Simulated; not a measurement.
**CsPb2Cl5 (I4/mcm): a many-body input that goes wrong, and its mend**

Aim: the G0W0 gap of CsPb2Cl5 (I4/mcm). The first input has a fault.

Method: G0W0 on LDA, plane waves, PAW.

## Step 1: Starting point

The structure is tetragonal, space group I4/mcm (No. 140). Conventional cell: a = 8.107 Å, b = 8.107 Å, c = 14.698 Å, α = 90.00°, β = 90.00°, γ = 90.00°. Nearest to Cs lie 10 Cl at 3.57 to 3.67 Å. Nearest to Pb lie 8 Cl at 2.74 to 3.21 Å. Cl has 3 Pb at 2.74 to 3.21 Å and 2 Cs at 3.57 Å nearest. Nearest to Cl lie 4 Pb at 3.02 Å and 2 Cs at 3.67 Å. Farther neighbours and most contacts between anions are not listed.

The cell and positions come from the Crystallography Open Database and are kept as given unless a step says otherwise. Spin-orbit coupling is left out unless a step names it. The default PAW set here is soft_2. Its files were made with PBE.

## Step 2: First try

input.yaml reads:

```yaml
crystal:
  lattice:
    - [-4.0535, 4.0535, 7.349]
    - [4.0535, -4.0535, 7.349]
    - [4.0535, 4.0535, -7.349]
  atoms:
    - { symbol: Cs, position: [0.25, 0.25, 0.0] }
    - { symbol: Cs, position: [0.75, 0.75, 0.0] }
    - { symbol: Pb, position: [0.33162, 0.16838, 0.5] }
    - { symbol: Pb, position: [0.16838, 0.66838, 0.83676] }
    - { symbol: Pb, position: [0.66838, 0.83162, 0.5] }
    - { symbol: Pb, position: [0.83162, 0.33162, 0.16324] }
    - { symbol: Cl, position: [0.2805, 0.4707, 0.5] }
    - { symbol: Cl, position: [0.4707, 0.9707, 0.1902] }
    - { symbol: Cl, position: [0.9707, 0.7805, 0.5] }
    - { symbol: Cl, position: [0.7805, 0.2805, 0.8098] }
    - { symbol: Cl, position: [0.2195, 0.7195, 0.1902] }
    - { symbol: Cl, position: [0.0293, 0.2195, 0.5] }
    - { symbol: Cl, position: [0.5293, 0.0293, 0.8098] }
    - { symbol: Cl, position: [0.7195, 0.5293, 0.5] }
    - { symbol: Cl, position: [0.0, 0.0, 0.0] }
    - { symbol: Cl, position: [0.5, 0.5, 0.0] }
kpoints:
  mp_grid: { grid: [2, 2, 2] }
hamiltonian:
  xc: lda
scf:
  occupations: { method: fixed }
gw:
  n_empty_bands: 4
  ecut_chi: 40
  qp_bands: [v4, c4]
  qp_kpoints: band_edges
  screening: { model: contour_deformation }
```

Launch:

```
$ dft run input.yaml --threads 3 --pin off --max-ram 92160MiB --backend cuda --events-out ev --progress --plain --runs-dir out --devices 1 --max-vram 13GiB
```

Numbers of over 12 decimals in the logs are rounded to 6 here.

The program printed:

```text
GPUs: using 1 of 1 available (devices: 1).
Engine: dft, x86_64-unknown-linux-gnu
Pseudopotentials: kind: paw
Pseudopotential: Cs, paw, valence charge 9, recommended cutoff 420 eV (normal), Cs.paw
Pseudopotential: Pb, paw, valence charge 14, recommended cutoff 420 eV (normal), Pb.paw
Pseudopotential: Cl, paw, valence charge 7, recommended cutoff 420 eV (normal), Cl.paw
Functional definition: SPW92
  exchange = slater_x
  correlation = pw_c
concurrent solve slots: 2 of 3 are kept, ahead of what memory takes: no pass of the eigensolver takes more rounds on 2
device memory: the entry about to start is reckoned to put 4.0 GiB on a device that reports 36.1 GiB free (of which the cap on the GPU budget leaves the run 13.0 GiB)
GPU FFT provider: cuFFT
GPU libraries: cuBLAS 13.8.2, cuFFT 12.4.0, cuSOLVER 12.3.4
Crystal: 16 atoms, lattice volume = 483.002 Å³
Basis set: ecut = 420 eV, 9485 PW (Γ)
Bands: 88, of which v1, the nominal top of the filled ones, is band 72 counted from 1 (71 counted from 0)
Symmetry: 16 space group operations
Space group: I4/mcm (ITA 140), of the structure as read, at distance tolerance 7.8e-5 Å
k-points: 4 of 8
Non-local potential: Cs, projectors of the file, l = 0: 3, l = 1: 2, l = 2: 2, l = 3: 2
Non-local potential: Pb, projectors of the file, l = 0: 2, l = 1: 2, l = 2: 2, l = 3: 2
Non-local potential: Cl, projectors of the file, l = 0: 2, l = 1: 2, l = 2: 2
PAW form: soft (Blöchl's): semilocal exchange-correlation on the pseudo side does not see the compensation charge
PAW frozen core: Cs, regenerated for the run's functional, and the local potential with it (the file was generated under x = pbe(κ = 0.804, μ = 0.219515), c = pbe(β = 0.066725))
PAW frozen core: Pb, regenerated for the run's functional, and the local potential with it (the file was generated under x = pbe(κ = 0.804, μ = 0.219515), c = pbe(β = 0.066725))
PAW frozen core: Cl, regenerated for the run's functional, and the local potential with it (the file was generated under x = pbe(κ = 0.804, μ = 0.219515), c = pbe(β = 0.066725))
PAW one-centre angular grid: Cs, 194 points (default); XC on 64 Gauss nodes
PAW one-centre angular grid: Pb, 590 points (default); XC on 64 Gauss nodes
PAW one-centre angular grid: Cl, 110 points (default); XC on 64 Gauss nodes
Initial density: superposition of atomic densities (neutral atoms: chi_scale 0, normalization atom), corrected by the library's trained network
Initial wavefunctions: pseudopotential atomic-orbital guess
GPU buffer pool allocated for 262144 grid points (all kernels)
GPU transforms: local potential and band sums: pruned to the plane-wave sphere, on 64×64×64
Functional: x = slater, c = lda
SCF iter   1: F=—  HF=-67881.794839 eV  |F-HF|=—  |Δ(HF+E_count)|=         —  Δρ=6.26e-3  dr2=2.32e-1  ethr=1.77e-3  ⟨swp⟩=5.0  Hψ=1298  notcnv=0  defer=53
preconditioner: auto → Resta (q_TF=auto, 2.230 Å⁻¹)  ε∞=3.3  [insulator: Δε(μ)=3.501 eV  Ē_g=13.428 eV  n_scr=88 (ndim 8)  ℏωp=20.3 eV  f_vac=0.077  ε∞_Penn≈3.3]
SCF iter   2: F=—  HF=-67881.728460 eV  |F-HF|=—  |Δ(HF+E_count)|=   6.64e-2  Δρ=2.84e-3  dr2=3.08e-2  ethr=1.61e-4  ⟨swp⟩=2.0  Hψ=702  notcnv=0  defer=56
SCF iter   3: F=—  HF=-67881.719555 eV  |F-HF|=—  |Δ(HF+E_count)|=   8.91e-3  Δρ=7.63e-4  dr2=2.66e-3  ethr=2.14e-5  ⟨swp⟩=2.0  Hψ=525  notcnv=0  defer=56
SCF iter   4: F=—  HF=-67881.719054 eV  |F-HF|=—  |Δ(HF+E_count)|=   5.01e-4  Δρ=1.24e-4  dr2=1.09e-4  ethr=1.84e-6  ⟨swp⟩=2.2  Hψ=451  notcnv=0  defer=53
SCF iter   5: F=—  HF=-67881.719076 eV  |F-HF|=—  |Δ(HF+E_count)|=   2.22e-5  Δρ=3.78e-5  dr2=8.48e-6  ethr=7.59e-8  ⟨swp⟩=2.0  Hψ=587  notcnv=0  defer=42
SCF iter   6: F=—  HF=-67881.719079 eV  |F-HF|=—  |Δ(HF+E_count)|=   2.96e-6  Δρ=1.22e-5  dr2=1.12e-6  ethr=5.89e-9  ⟨swp⟩=2.0  Hψ=573  notcnv=0  defer=39
[...]
E_band       = -689.094810
  E_kinetic    = 3037.602379
  E_local      = -9219.571518  (includes V_loc(G=0)·N_el)
  E_nonlocal   = 1784.099044
  E_hartree    = 3530.992329
  E_xc         = -2281.400284
  E_vxc        = -2001.120291  (∫ρ·V_xc dr)
  E_paw        = -56455.124574  (= ΣΔE_a)
  E_vpaw       = -1352.097409  (= ΣTr[D̂ρ^β])
  E_aug_tail   = 0.001173  (compensation charges beyond the density's cutoff)
  E_ewald      = -8280.452805
  E_core_change = 2.135175  (= ΣΔE_core)
  E_smearing   = -0.000000  (= −TS)
  E_closure    = 0.000000  (closes the sum)
  Σ components = -67881.719079   (vs F -67881.719079, Δ=0.00e0)
--- Band table (eV) ---
  k-point 0: bands = [... 68 lower, 2.6605, 2.6733, 2.9402, 2.9402, 6.8189, 7.1618, 7.2694, 7.4373, ... 12 higher]
  k-point 1: bands = [... 68 lower, 2.9295, 2.9496, 2.9748, 3.0653, 6.8772, 6.8952, 7.4850, 7.5309, ... 12 higher]
  k-point 2: bands = [... 68 lower, 2.6653, 2.6653, 3.1711, 3.1711, 7.4388, 7.4388, 7.5108, 7.5108, ... 12 higher]
  k-point 3: bands = [... 68 lower, 2.7633, 2.8868, 2.9602, 2.9602, 6.7852, 6.8628, 7.0177, 7.4013, ... 12 higher]
--- G₀W₀: contour deformation, 5 samples at zero and on the imaginary axis and 1 off it, 8 q-points, 4 empty bands' worth ---
  eigenvalues of the whole cell's RPA ε∞ on this k-mesh (on a slab, of 1 + 4πα/V) = 1.6127, 2.5001, 2.5001; static W/v taken at q = 0 is 0.455980
  gw.qp_kpoints: band_edges: 4 of 4 stored k-points solved, in 1 pass; an edge of the gap read off the rows below is read off those points alone
  `?` marks the rows in doubt; gw_qp.tsv's column doubts and the gw_qp event give each row's grounds
    ik  band        ε_KS         Σx   Σc(E_QP)       V_xc       Z   E_QP_lin       E_QP  E_QP is
     0    69      2.6605   -19.6801     2.2680   -16.5194  0.7855     1.7397     1.7678  root
     0    70      2.6733   -20.8411     2.5622   -16.6857  0.7885     0.9795     1.0801  root ?
     0    71      2.9402   -20.1035     2.1868   -17.0383  0.7954     2.0370     2.0617  root
     0    72      2.9402   -20.1035     2.1868   -17.0383  0.7954     2.0370     2.0617  root
     0    73      6.8189    -7.9820    -1.4795   -12.5569  0.8698    10.1968     9.9143  root ?
     0    74      7.1618    -9.7038    -1.4011   -14.1080  0.8670    10.4285    10.1649  root ?
     0    75      7.2694    -8.1664    -1.5661   -12.6479  0.8638    10.4418    10.1848  root ?
     0    76      7.4373    -9.3697    -1.4399   -13.7465  0.8652    10.6240    10.3743  root ?
     1    69      2.9295   -20.2114     2.2601   -17.0033  0.7903     1.9515     1.9815  root
     1    70      2.9496   -20.1497     2.2312   -17.0200  0.7917     2.0247     2.0511  root
     1    71      2.9748   -20.0288     2.0710   -17.1369  0.8025     2.1335     2.1539  root
     1    72      3.0653   -20.2044     2.0805   -17.3116  0.8025     2.2333     2.2531  root
     1    73      6.8772    -8.9412    -1.3357   -13.3641  0.8750    10.2274     9.9644  root ?
     1    74      6.8952    -8.9455    -1.3295   -13.3561  0.8752    10.2377     9.9763  root ?
     1    75      7.4850    -8.6208    -1.4282   -13.0324  0.8724    10.7223    10.4684  root ?
     1    76      7.5309    -8.0679    -1.4545   -12.5571  0.8732    10.8354    10.5657  root ?
     2    69      2.6653   -20.1682     2.3646   -16.7425  0.7836     1.5632     1.6042  root
     2    70      2.6653   -20.1682     2.3646   -16.7425  0.7836     1.5632     1.6042  root
     2    71      3.1711   -20.3670     2.1632   -17.3248  0.7974     2.2683     2.2920  root
     2    72      3.1711   -20.3670     2.1632   -17.3248  0.7974     2.2683     2.2920  root
     2    73      7.4388    -9.1039    -1.4473   -13.5674  0.8682    10.7297    10.4551  root ?
     2    74      7.4388    -9.1039    -1.4473   -13.5674  0.8682    10.7297    10.4551  root ?
     2    75      7.5108    -8.3028    -1.4573   -12.7916  0.8723    10.8173    10.5422  root ?
     2    76      7.5108    -8.3028    -1.4573   -12.7916  0.8723    10.8173    10.5422  root ?
     3    69      2.7633   -21.0510     2.5689   -16.9021  0.7884     1.0859     1.1834  root
     3    70      2.8868   -20.3208     2.2632   -17.1101  0.7884     1.9094     1.9393  root
     3    71      2.9602   -20.0713     2.1840   -17.0280  0.7957     2.0774     2.1009  root
     3    72      2.9602   -20.0713     2.1840   -17.0280  0.7957     2.0774     2.1009  root
     3    73      6.7852    -7.8992    -1.4692   -12.4591  0.8706    10.1542     9.8760  root ?
     3    74      6.8628    -7.5434    -1.5069   -11.9069  0.8687     9.9437     9.7194  root ?
     3    75      7.0177    -9.1231    -1.4009   -13.5421  0.8698    10.2942    10.0359  root ?
     3    76      7.4013    -9.3910    -1.3936   -13.6924  0.8666    10.5459    10.3091  root ?
[key lines of the parts left out:]
SCF converged after 7 iterations
Free energy (F): -67881.719079 eV
Fermi energy:    3.171077 eV
```

It took 9.5 s on 1 × NVIDIA H100 80GB HBM3 (shared by 6 runs) with 3 threads of AMD EPYC 7R13 (Zen 3), shared host; peak memory 1.2 GiB; 9.4 s of CPU time.

Reading the cycles: dr2 is the Hartree energy of the density residual (eV), the measure of convergence; HF is the Harris–Foulkes estimate of the energy, which meets the free energy F at convergence.

Q: What is the fault?

The run ended normally, though the input holds a fault or crude settings.

The fault: four empty bands in G0W0. The sums over empty states are cut off almost at the gap, so screening and correlation are far from complete.

It printed a gap of 7.43 eV, which is an artefact of the settings.

## Step 3: A better input

G0W0 replaces the xc potential by the self-energy, built once from these orbitals. Only a window of levels is corrected, while the sums run over the empty bands that the input names.

input.yaml, as its differences from that of step 2:

```diff
@@ -23,3 +23,3 @@
 kpoints:
-  mp_grid: { grid: [2, 2, 2] }
+  mp_grid: { grid: [4, 4, 4] }
 hamiltonian:
@@ -29,4 +29,4 @@
 gw:
-  n_empty_bands: 4
-  ecut_chi: 40
+  n_empty_bands: 509
+  ecut_chi: 60
   qp_bands: [v4, c4]
```

The program printed:

```text
GPUs: using 1 of 1 available (devices: 1).
[...]
GPU FFT provider: cuFFT
GPU libraries: cuBLAS 13.8.2, cuFFT 12.4.0, cuSOLVER 12.3.4
Crystal: 16 atoms, lattice volume = 483.002 Å³
Basis set: ecut = 420 eV, 9485 PW (Γ)
Bands: 88, of which v1, the nominal top of the filled ones, is band 72 counted from 1 (71 counted from 0)
[... 1 set-up line as in the run before ...]
[...]
k-points: 13 of 64
[...]
GPU buffer pool allocated for 262144 grid points (all kernels)
[...]
SCF iter   1: F=—  HF=-67881.798885 eV  |F-HF|=—  |Δ(HF+E_count)|=         —  Δρ=6.27e-3  dr2=2.32e-1  ethr=1.77e-3  ⟨swp⟩=5.0  Hψ=4248  notcnv=0  defer=168
[...]
SCF iter   7: F=-67881.723519 eV  HF=-67881.723519 eV  |F-HF|=1.06e-8  |Δ(HF+E_count)|=   2.92e-8  Δρ=2.45e-6  dr2=3.76e-8  ethr=6.94e-11  ⟨swp⟩=14.2  Hψ=6890  notcnv=0
SCF 1 converged in 7 iterations: F = -67881.723519 eV  dr2 = 3.76e-8
[...]
0    69      2.6607   -19.6531     2.5756   -16.5194  0.7626     2.0971     2.1025  root
     0    70      2.6728   -20.8204     3.4063   -16.6858  0.7530     1.9345     1.9445  root
     0    71      2.9403   -20.0517     2.4868   -17.0381  0.7684     2.4093     2.4136  root
     0    72      2.9403   -20.0517     2.4868   -17.0381  0.7684     2.4093     2.4136  root
     0    73      6.8191    -8.0599    -3.3032   -12.5573  0.8140     8.0306     8.0133  root
     0    74      7.1619    -9.7513    -3.1735   -14.1082  0.8051     8.3625     8.3453  root
     0    75      7.2694    -8.2024    -3.3282   -12.6478  0.8108     8.4027     8.3866  root
     0    76      7.4374    -9.4114    -3.1867   -13.7465  0.8068     8.6017     8.5857  root
[...]
12    73      6.7854    -7.9785    -3.2931   -12.4595  0.8148     7.9902     7.9732  root
    12    74      6.8629    -7.6008    -3.2614   -11.9068  0.8184     7.9202     7.9074  root
    12    75      7.0178    -9.1784    -3.1956   -13.5423  0.8091     8.2023     8.1861  root
    12    76      7.4014    -9.4347    -3.1290   -13.6924  0.8075     8.5453     8.5301  root
[key lines of the parts left out:]
SCF converged after 7 iterations
Free energy (F): -67881.723519 eV
Fermi energy:    3.198554 eV
```

Elapsed: 2.4 min, on 1 × NVIDIA H100 80GB HBM3 (shared by 6 runs) with 3 threads; peak memory 3.2 GiB; 3.9 min of CPU time.

This step gave:

- bands summed: 581
- RPA ε∞ on this mesh (eigenvalues): 3.182, 4.235, 4.235
- plane waves in the screening matrix: 509
- q-points in the mesh: 64
- G0W0 gap on the mesh: 5.191 eV
- k of the valence top: 0.25, -0.25, -0.5
- k of the conduction bottom: -0.5, -0.5, -0.5
- starting gap on the mesh: 3.587 eV
- Z at the valence top: 0.7689
- Z at the conduction bottom: 0.8184
- least direct G0W0 gap on the computed points: 5.414 eV

The gap on the mesh goes from 3.59 eV to 5.19 eV, a correction of +1.60 eV, though a band edge has moved to another state.

## Step 4: Results

```
first try  : converged after 9.5 s
better run : G0W0 gap on the mesh 5.19 eV (4×4×4 mesh, 509 empty bands, screening to 60 eV)
```

What this shows: The second run differs in: mesh, empty bands and screening cutoff (eV). Bands and cutoff are finite, so the gap is not at the basis limit. The miss can reach some tenths of an eV and take either sign; the mesh is an error of its own. Where an edge is built on 6p states of lead, bismuth or thallium, scalar-relativistic gaps usually stand too wide, by a few tenths to over one eV. The many-body steps are scalar-relativistic: spin-orbit coupling is not in them.

[Paths, hosts, dates, memory and timing lines, banners, echoed tables and standing remarks are left out of the program output.]

[Logs are printed without paths, hosts, clocks, repeated set-up lines and the standing remarks that a program may print on its own settings, such as how far it seeks lower states.]

[Runs of the session that timed out or met a known fault of the program may be left out.]

[Cells called generated may have been cut or substituted from an entry of the Crystallography Open Database or the Materials Project.]

[Hosts, paths, dates, database ids (printed as entryN), source tags and the programs' standing remarks are cut or masked in the printed files.]
